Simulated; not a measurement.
Planning a GW calculation on P2Ru (Pnnm).

The structure is orthorhombic, space group Pnnm (No. 58). The conventional cell has a = 5.117 Å, b = 5.891 Å, c = 2.871 Å, α = 90.00°, β = 90.00°, γ = 90.00°. P has 1 P at 2.23 Å and 3 Ru at 2.35 to 2.37 Å nearest. Ru has 6 P at 2.35 to 2.37 Å nearest. Farther neighbours are not listed.

```
P Ru
1.0
     5.11690    0.00000    0.00000
     0.00000    5.89150    0.00000
     0.00000    0.00000    2.87090
P Ru
4 2
Direct
  0.16170 0.37270 0.00000
  0.83830 0.62730 0.00000
  0.66170 0.12730 0.50000
  0.33830 0.87270 0.50000
  0.00000 0.00000 0.00000
  0.50000 0.50000 0.50000
```

The cell and positions come from the Crystallography Open Database and are kept as given unless a step says otherwise.

Runs so far (start LDA, PAW set soft_1 files, 4×4×6 mesh). Times are wall times on 1 × NVIDIA GB200 (shared by 2 runs) with 24 threads of Arm Neoverse V2, shared host, good to a factor of about two.

| bands summed | cutoff (eV) | gap on the mesh (eV) | time |
| --- | --- | --- | --- |
| 117 | 60 | 0.842 | 5.8 s |
| 284 | 120 | 0.879 | 12 s |

Question: What should the next rung give, with 581 bands and screening to 200 eV, and where is the limit?

The error falls about as one over the bands when the cutoff rises with them. A line through the two highest rungs given predicts 0.892 eV; the run gave 0.895 eV, close to it. The two highest rungs put the limit near 0.910 eV, the pair below near 0.905 eV; their difference is a rough measure of what is unsettled in bands and cutoff; the mesh is a separate error.

Gaps are over the mesh's points; an edge off the mesh would be missed. Limits: not at the basis limit; no spin polarisation; d states lean on the start; no spin-orbit coupling; coarse k mesh.

[Paths, hosts, dates, memory and timing lines, banners, echoed tables and standing remarks are left out of the program output.]

[Logs are printed without paths, hosts, clocks, repeated set-up lines and the standing remarks that a program may print on its own settings, such as how far it seeks lower states.]

[Runs of the session that timed out or met a known fault of the program may be left out.]

[Cells called generated may have been cut or substituted from an entry of the Crystallography Open Database or the Materials Project.]

[Hosts, paths, dates, database ids (printed as entryN), source tags and the programs' standing remarks are cut or masked in the printed files.]
